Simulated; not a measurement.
## SrVO3 (Pm-3m): Hubbard U and Hund's J by constrained RPA

How strongly is the local Coulomb interaction screened in SrVO3 (Pm-3m)?

Method: non-magnetic LDA, then constrained RPA, plane waves, PAW.

Report form: the programs' logs are mostly left out.

### Step 1. The starting structure

Symmetry: Pm-3m, No. 221, cubic system. Conventional cell: a = 3.842 Å, b = 3.842 Å, c = 3.842 Å, α = 90.00°, β = 90.00°, γ = 90.00°. Sr has 12 O at 2.72 Å nearest. V has 6 O at 1.92 Å nearest. Nearest to O lie 2 V at 1.92 Å and 4 Sr at 2.72 Å. Farther neighbours and most contacts between anions are not listed.

 The program's search for lower electronic states was switched off, so nothing shows that the state found is the lowest. The default PAW set here is soft_2. Its files were made with PBE.

### Step 2. LDA bands and orbital weights

This step: DFT, LDA, plane waves, PAW.

File input.yaml:

```yaml
crystal:
  lattice:
    - [0.0, -3.842, 0.0]
    - [0.0, 0.0, 3.842]
    - [-3.842, 0.0, 0.0]
  atoms:
    - { symbol: Sr, position: [0.0, 0.0, 0.0] }
    - { symbol: V, position: [0.5, 0.5, 0.5] }
    - { symbol: O, position: [0.5, 0.5, 0.0] }
    - { symbol: O, position: [0.5, 0.0, 0.5] }
    - { symbol: O, position: [0.0, 0.5, 0.5] }
kpoints:
  mp_grid: { grid: [6, 6, 6] }
  band_path:
    path:
      - [[0.0, 0.0, 0.0], [0.0, 0.5, 0.0], [0.5, 0.5, 0.0], [0.0, 0.0, 0.0], [0.5, 0.5, 0.5], [0.0, 0.5, 0.0]]
      - [[0.5, 0.5, 0.5], [0.5, 0.5, 0.0]]
    npoints: 10
hamiltonian:
  xc: lda
scf:
  occupations: { method: gaussian, width: 0.08 }
  n_extra_bands: 19
  max_iter: 150
  lower_state_search: "off"
output:
  eigenvalues: true
  fatbands: true
  write_density: true
  write_potential: true
  elf: true
  volumetric_format: npy
```

The run is started by

```bash
> dft run input.yaml --threads 8 --pin off --max-ram 18432MiB --backend cpu --events-out ev --progress --plain --runs-dir out
```

The job ended after 1.5 s (8 threads of Arm Neoverse V1, shared host; peak memory 0.4 GiB).

The electronic bands at the labelled points (eV, zero at the Fermi level):

```
    point  band 17  band 18  band 19  band 20  band 21  band 22  band 23  band 24
        Γ    -3.19    -2.33    -2.33    -2.33    -0.93    -0.93    -0.93     1.36
  halfway    -3.69    -3.67    -2.63    -2.63    -0.86     0.22     0.22     1.37
        X    -4.52    -4.08    -2.79    -2.79    -0.80     1.04     1.04     1.38
  halfway    -3.91    -3.55    -3.49    -2.64     0.24     1.03     1.10     2.16
        M    -4.06    -3.55    -3.55    -2.04     1.02     1.02     1.37     2.40
  halfway    -3.76    -3.36    -3.25    -2.73     0.15     0.29     0.52     2.03
        Γ    -3.19    -2.33    -2.33    -2.33    -0.93    -0.93    -0.93     1.36
  halfway    -5.05    -2.93    -2.93    -2.61     0.56     0.65     0.65     3.62
        R    -5.85    -1.95    -1.95    -1.95     1.62     1.62     1.62     5.25
  halfway    -4.93    -2.96    -2.80    -2.52     0.71     1.17     1.20     3.59
        X    -4.52    -4.08    -2.79    -2.79    -0.80     1.04     1.04     1.38
jump to R    -5.85    -1.95    -1.95    -1.95     1.62     1.62     1.62     5.25
  halfway    -5.52    -2.66    -2.66    -2.00     1.27     1.27     1.49     4.05
        M    -4.06    -3.55    -3.55    -2.04     1.02     1.02     1.37     2.40
```

Of the projections kept (V 3d, O 2p), the largest for each band there; the rest of the weight can lie on other orbitals:

```
point    band 17    band 18    band 19    band 20    band 21    band 22    band 23    band 24
    Γ  O 2p 0.99  O 2p 0.98  O 2p 0.98  O 2p 0.98  V 3d 0.98  V 3d 0.98  V 3d 0.98  V 3d 0.82
    X  O 2p 0.70  O 2p 0.92  O 2p 0.97  O 2p 0.97  V 3d 1.00  V 3d 0.71  V 3d 0.71  V 3d 0.85
    M  O 2p 0.95  O 2p 0.95  O 2p 0.95  O 2p 0.99  V 3d 0.73  V 3d 0.73  V 3d 0.73  V 3d 0.75
    Γ  O 2p 0.99  O 2p 0.98  O 2p 0.98  O 2p 0.98  V 3d 0.98  V 3d 0.98  V 3d 0.98  V 3d 0.82
    R  O 2p 0.67  O 2p 1.00  O 2p 1.00  O 2p 1.00  V 3d 0.71  V 3d 0.71  V 3d 0.71          -
    X  O 2p 0.70  O 2p 0.92  O 2p 0.97  O 2p 0.97  V 3d 1.00  V 3d 0.71  V 3d 0.71  V 3d 0.85
```

ELF in the ac plane at fractional y = 0.500, with atoms of V and O within 0.2 Å of it. It is the smooth field of the valence electrons, not physical close to the nuclei.

Values, 14 rows by 14 columns, each cell a mean:
```
0.03 0.03 0.11 0.41 0.72 0.80 0.66 0.53 0.71 0.80 0.66 0.31 0.06 0.03
0.07 0.06 0.08 0.25 0.58 0.78 0.80 0.78 0.80 0.73 0.48 0.18 0.06 0.06
0.37 0.28 0.14 0.12 0.27 0.45 0.53 0.55 0.52 0.40 0.21 0.11 0.18 0.31
0.70 0.63 0.39 0.16 0.11 0.15 0.20 0.23 0.19 0.13 0.11 0.21 0.48 0.66
0.81 0.80 0.66 0.29 0.13 0.33 0.52 0.57 0.49 0.25 0.13 0.40 0.73 0.80
0.62 0.74 0.76 0.38 0.23 0.62 0.75 0.75 0.75 0.49 0.19 0.52 0.80 0.71
0.32 0.61 0.77 0.41 0.28 0.68 0.74 0.69 0.75 0.57 0.23 0.55 0.78 0.53
0.54 0.71 0.77 0.39 0.25 0.64 0.75 0.74 0.75 0.52 0.20 0.53 0.80 0.66
0.79 0.80 0.71 0.33 0.16 0.45 0.64 0.68 0.62 0.33 0.15 0.45 0.78 0.80
0.76 0.70 0.48 0.20 0.10 0.16 0.25 0.28 0.23 0.13 0.11 0.27 0.58 0.72
0.48 0.38 0.19 0.12 0.20 0.33 0.39 0.41 0.38 0.29 0.16 0.12 0.25 0.41
0.14 0.10 0.08 0.19 0.48 0.71 0.77 0.77 0.76 0.66 0.39 0.14 0.08 0.11
0.03 0.03 0.10 0.38 0.70 0.80 0.71 0.61 0.74 0.80 0.63 0.28 0.06 0.03
0.02 0.03 0.14 0.48 0.76 0.79 0.54 0.32 0.62 0.81 0.70 0.37 0.07 0.03
```
Columns run along a (3.8 Å), rows up along c (3.8 Å). Atoms in or near the plane, at fractional coordinates: V at (0.50, 0.50), O at (0.50, 0.00), O at (0.00, 0.50).

Electrostatic potential energy in the ac plane at fractional y = 0.500, with atoms of V and O within 0.2 Å of it. With pseudopotentials it is smooth inside the atoms' cores, unlike the true potential.

Values in eV, 14 rows by 14 columns, each cell a mean:
```
 14  14  15  15  10 -14 -31 -35 -28  -5  13  15  14  14
 14  15  15  15  13   1 -15 -21 -12   7  14  15  15  14
 15  15  15  14  12   9   4   2   6  10  13  14  15  15
 12  13  14  13   9   2  -5  -8  -4   5  10  13  14  13
-10  -2  10  10   1 -14 -20 -21 -19  -9   5  10   7  -5
-32 -26  -4   5  -9 -21 -19 -17 -20 -19  -4   6 -12 -28
-37 -33 -13   2 -13 -21 -16 -13 -17 -21  -8   2 -21 -35
-35 -28  -7   4 -10 -21 -18 -16 -19 -20  -5   4 -15 -31
-19 -11   6   8  -3 -18 -21 -21 -21 -14   2   9   1 -14
  8  11  13  12   7  -3 -10 -13  -9   1   9  12  13  10
 15  15  15  14  12   8   4   2   5  10  13  14  15  15
 15  15  15  15  13   6  -7 -13  -4  10  14  15  15  15
 14  14  15  15  11 -11 -28 -33 -26  -2  13  15  15  14
 14  14  15  15   8 -19 -35 -37 -32 -10  12  15  14  14
```
Columns run along a (3.8 Å; values clipped at the 3rd and 97th percentile), rows up along c (3.8 Å). Atoms in or near the plane, at fractional coordinates: V at (0.50, 0.50), O at (0.50, 0.00), O at (0.00, 0.50).

### Step 3. Constrained RPA: V t2g, bands v1 to c2, 6×6×6 mesh, medium accuracy

Constrained RPA screens the interaction with every transition except those inside the target bands, which a later many-body model would treat itself.

This step: constrained RPA on LDA, plane waves, PAW.

input.yaml, the sections that differ from step 2:

```yaml
kpoints:
  mp_grid: { grid: [6, 6, 6] }
output:
  crpa:
    kmesh: [6, 6, 6]
    target_bands: [v1, c2]
    projections: [{ species: V, l: d, shell: 3, orbitals: [dxz, dyz, dxy] }]
  local_orbitals:
    kmesh: [6, 6, 6]
    orbitals: [{ species: V, l: d, shell: 3, orbitals: [dxz, dyz, dxy] }]
    window: { bands: [v1, c2] }
    seedname: lo
# crystal, hamiltonian, scf: as in step 2
```

Run time: 87 s. Hardware: 8 threads; peak memory 0.78 GiB; 10 min of CPU time.

Numbers from this step:

| Quantity | Value |
| --- | --- |
| U | 3.197 eV |
| U prime (inter-orbital) | 2.345 eV |
| J | 0.4069 eV |
| bare V | 16.11 eV |
| bare J | 0.5543 eV |
| stated bound on U | 0.004778 eV |
| U over bare V | 0.1985 |
| electrons in the window | 1.0000 |
| head of the constrained inverse dielectric matrix | 0.1683 |
| least eigenvalue of the projection's overlap | 0.7077 |
| target functions | 3 |
| bands in the sums | 46 |
| r.m.s. miss of the model bands | 0.003413 eV |
| width of the target bands | 2.542 eV |
| weight of the projected orbitals in the window | 0.7812 |

On the V t2g shell, screening brings the on-site interaction from 16.1 eV down to U = 3.20 eV.

Kanamori averages over each shell's functions. Crpa shells, by row:

```
site  element  shell  orbitals  U (eV)  U' (eV)  J (eV)  bare V (eV)  bare V' (eV)  bare J (eV)  bound on U (eV)
   2        V     3D         3   3.197    2.345  0.4069        16.11         14.92       0.5543         0.004778
```

Density-density elements U_iijj, eV. U matrix, by row:

```
orbital  V2 dxz  V2 dyz  V2 dxy
 V2 dxz   3.197   2.345   2.345
 V2 dyz   2.345   3.197   2.345
 V2 dxy   2.345   2.345   3.197
```

Exchange elements U_ijji, eV. J matrix, by row:

```
orbital  V2 dxz  V2 dyz  V2 dxy
 V2 dxz       -   0.407   0.407
 V2 dyz   0.407       -   0.407
 V2 dxy   0.407   0.407       -
```

Projected local orbitals of the target window. Electronic bands along the path, in eV, zero at the Fermi level; # counts the bands kept:

```
    point     #1     #2     #3
        Γ  -0.93  -0.93  -0.93
  halfway  -0.86   0.23   0.23
        X  -0.80   1.04   1.04
  halfway   0.24   1.03   1.10
        M   1.02   1.02   1.37
  halfway   0.16   0.30   0.51
        Γ  -0.93  -0.93  -0.93
  halfway   0.55   0.64   0.64
        R   1.62   1.62   1.62
  halfway   0.70   1.17   1.20
        X  -0.80   1.04   1.04
jump to R   1.62   1.62   1.62
  halfway   1.27   1.27   1.49
        M   1.02   1.02   1.37
```

The same for Kohn-Sham, solved directly:

```
point     #1     #2     #3
    Γ  -0.93  -0.93  -0.93
    X  -0.80   1.04   1.04
    M   1.02   1.02   1.37
    Γ  -0.93  -0.93  -0.93
    R   1.62   1.62   1.62
    X  -0.80   1.04   1.04
    R   1.62   1.62   1.62
    M   1.02   1.02   1.37
```

Onsite levels, by row:

```
orbital  level less Fermi level (eV)
 V2 dxz                       0.6756
 V2 dyz                       0.6756
 V2 dxy                       0.6756
```

Largest distinct elements between sites. Hoppings, by row:

```
  from      to      cell  distance (Å)   t (eV)
V2 dxy  V2 dxy     0 0 1         3.842  -0.2655
V2 dyz  V2 dyz   -1 -1 0         5.433   -0.087
V2 dxz  V2 dxz    -1 0 0         3.842   -0.029
V2 dxy  V2 dxy   -1 0 -2         8.591   -0.012
V2 dxz  V2 dxy     1 1 0         5.433  -0.0093
V2 dxz  V2 dxz     0 2 2         10.87  -0.0085
V2 dxz  V2 dxz    0 0 -2         7.684   0.0079
V2 dxy  V2 dxy   -1 -1 0         5.433   0.0064
V2 dxz  V2 dxz   -1 -1 1         6.655  -0.0062
V2 dxy  V2 dxz  -1 -1 -1         6.655  -0.0038
V2 dxz  V2 dxz   -1 0 -2         8.591   0.0034
V2 dxz  V2 dxz   0 -2 -3         13.85   -0.002
```

### Step 4. Constrained RPA: V t2g + anion p, bands v10 to c2, 6×6×6 mesh, medium accuracy

input.yaml, the sections that differ from step 3:

```yaml
output:
  crpa:
    kmesh: [6, 6, 6]
    target_bands: [v10, c2]
    projections:
      - { species: V, l: d, shell: 3, orbitals: [dxz, dyz, dxy] }
      - { species: O, l: p, shell: 2 }
  local_orbitals:
    kmesh: [6, 6, 6]
    orbitals:
      - { species: V, l: d, shell: 3, orbitals: [dxz, dyz, dxy] }
      - { species: O, l: p, shell: 2 }
    window: { bands: [v10, c2] }
    seedname: lo
# crystal, kpoints, hamiltonian, scf: as in step 3
```

It took 9 min on 8 threads; peak memory 0.94 GiB.

Numbers from this step:

* U: 6.090 eV
* U prime (inter-orbital): 4.899 eV
* J: 0.5977 eV
* bare V: 19.69 eV
* bare J: 0.7516 eV
* stated bound on U: 0.01028 eV
* U over bare V: 0.3093
* electrons in the window: 19.00
* head of the constrained inverse dielectric matrix: 0.2419
* least eigenvalue of the projection's overlap: 0.5800
* target functions: 12
* bands in the sums: 46
* r.m.s. miss of the model bands: 0.001458 eV
* width of the target bands: 8.793 eV
* weight of the projected orbitals in the window: 0.9568

On the V t2g shell, screening brings the on-site interaction from 19.7 eV down to U = 6.09 eV.

Kanamori averages over each shell's functions. Crpa shells, by row:

```
site  element  shell  orbitals  U (eV)  U' (eV)  J (eV)  bare V (eV)  bare V' (eV)  bare J (eV)  bound on U (eV)
   2        V     3D         3    6.09    4.899  0.5977        19.69          18.2       0.7516          0.01028
   3        O     2P         3   5.991     4.62  0.6236        18.04         16.22       0.8214          0.01059
   4        O     2P         3   5.991     4.62  0.6236        18.04         16.22       0.8214          0.01059
   5        O     2P         3   5.991     4.62  0.6236        18.04         16.22       0.8214          0.01059
```

Projected local orbitals of the target window. Electronic bands along the path, in eV, zero at the Fermi level; # counts the bands kept:

```
    point     #6     #7     #8     #9    #10    #11    #12
        Γ  -3.19  -2.33  -2.33  -2.33  -0.93  -0.93  -0.93
  halfway  -3.70  -3.67  -2.63  -2.63  -0.86   0.22   0.22
        X  -4.52  -4.08  -2.79  -2.79  -0.80   1.04   1.04
  halfway  -3.91  -3.55  -3.49  -2.64   0.24   1.03   1.10
        M  -4.06  -3.55  -3.55  -2.04   1.02   1.02   1.37
  halfway  -3.77  -3.37  -3.25  -2.73   0.15   0.29   0.52
        Γ  -3.19  -2.33  -2.33  -2.33  -0.93  -0.93  -0.93
  halfway  -5.05  -2.94  -2.94  -2.61   0.56   0.65   0.65
        R  -5.85  -1.95  -1.95  -1.95   1.62   1.62   1.62
  halfway  -4.93  -2.97  -2.80  -2.52   0.71   1.17   1.20
        X  -4.52  -4.08  -2.79  -2.79  -0.80   1.04   1.04
jump to R  -5.85  -1.95  -1.95  -1.95   1.62   1.62   1.62
  halfway  -5.52  -2.66  -2.66  -2.00   1.27   1.27   1.49
        M  -4.06  -3.55  -3.55  -2.04   1.02   1.02   1.37
```

The same for Kohn-Sham, solved directly:

```
point     #6     #7     #8     #9    #10    #11    #12
    Γ  -3.19  -2.33  -2.33  -2.33  -0.93  -0.93  -0.93
    X  -4.52  -4.08  -2.79  -2.79  -0.80   1.04   1.04
    M  -4.06  -3.55  -3.55  -2.04   1.02   1.02   1.37
    Γ  -3.19  -2.33  -2.33  -2.33  -0.93  -0.93  -0.93
    R  -5.85  -1.95  -1.95  -1.95   1.62   1.62   1.62
    X  -4.52  -4.08  -2.79  -2.79  -0.80   1.04   1.04
    R  -5.85  -1.95  -1.95  -1.95   1.62   1.62   1.62
    M  -4.06  -3.55  -3.55  -2.04   1.02   1.02   1.37
```

Onsite levels, by row:

```
orbital  level less Fermi level (eV)
 V2 dxz                      -0.6191
 V2 dyz                      -0.6191
 V2 dxy                      -0.6191
  O3 pz                       -3.527
  O3 px                       -5.431
  O3 py                       -3.527
  O4 pz                       -5.431
  O4 px                       -3.527
  O4 py                       -3.527
  O5 pz                       -3.527
  O5 px                       -3.527
  O5 py                       -5.431
```

Largest distinct elements between sites. Hoppings, by row:

```
  from      to    cell  distance (Å)   t (eV)
 O5 px  V2 dxy   0 0 0         1.921   -1.229
 O3 px   O3 px   0 0 1         3.842   0.6762
 O5 pz   O4 py   0 0 0         2.717   0.3007
 O5 py   O4 py  -1 1 0         2.717   0.2598
 O4 py   O4 py  0 -1 0         3.842  -0.1513
 O4 px   O4 px  -1 0 1         5.433   0.0784
 O5 px   O5 pz   0 1 1         5.433  -0.0703
 O5 px   O4 px   0 0 0         2.717   -0.064
V2 dxy  V2 dxy  0 0 -1         3.842  -0.0507
 O5 py   O5 py  -2 0 0         7.684    0.049
 O4 px   O3 pz  -1 0 1         4.705  -0.0421
 O5 py   O3 px   0 0 1         2.717    0.042
```

### Step 5. The windows together

Times are wall times on 8 threads of Arm Neoverse V1, shared host, good to a factor of about two.

```
         target   bands  functions  width (eV)  bare V (eV)  U (eV)  U′ (eV)  J (eV)   U/V   time
          V t2g   v1–c2          3        2.54        16.11    3.20     2.34    0.41  0.20   87 s
V t2g + anion p  v10–c2         12        8.79        19.69    6.09     4.90    0.60  0.31  9 min
```

### Step 6. Beside a published calculation

Published values for V t2g (constrained RPA on LDA, LAPW basis, projected t2g orbitals; Vaugier, Jiang, Biermann, Phys. Rev. B 86, 165105 (2012), Table III, arXiv:1206.3533):

```
quantity  here (eV)  published (eV)  difference (%)
       U       3.20             3.2              +0
       J       0.41            0.44              −8
  bare V      16.11            16.1              +0
```

### Step 7. What came out

| Item | Value |
| --- | --- |
| V t2g | U 3.20 eV, U′ 2.34 eV, J 0.41 eV, bare V 16.1 eV |
| V t2g + anion p | U 6.09 eV, U′ 4.90 eV, J 0.60 eV, bare V 19.7 eV |
| method | constrained RPA on non-magnetic LDA, 6×6×6 mesh, static; search for lower states off |

In words: For V t2g, screening cuts the on-site interaction from 16.11 eV to 3.20 eV (20 %), while J goes only from 0.55 eV to 0.41 eV: the monopole is screened far more than the multipoles. U − 2J differs from U′ by +0.04 eV, so the Kanamori relation holds well. U is 1.3 times the width of the target bands. With the window V t2g + anion p U becomes 6.09 eV and the bare V 19.69 eV, so U/V goes from 0.20 to 0.31. The published U of 3.2 eV, itself a calculation in another basis and with its own orbitals, lies +0.003 eV from this one. The parent state is non-magnetic and the interaction static (zero frequency); U depends on the window and the orbitals, so it belongs to this model alone. The bands cross the Fermi level under this constraint, which need not be the crystal's state: magnetic order, correlation or a lattice distortion may open a gap. A window that holds the anion p bands defines a model with explicit ligands; its U belongs to that model and is not the U of DFT+U.

[Paths, hosts, dates, memory and timing lines, banners, echoed tables and standing remarks are left out of the program output.]

[Logs are printed without paths, hosts, clocks, repeated set-up lines and the standing remarks that a program may print on its own settings, such as how far it seeks lower states.]

[Runs of the session that timed out or met a known fault of the program may be left out.]

[Hosts, paths, dates, database ids (printed as entryN), source tags and the programs' standing remarks are cut or masked in the printed files.]
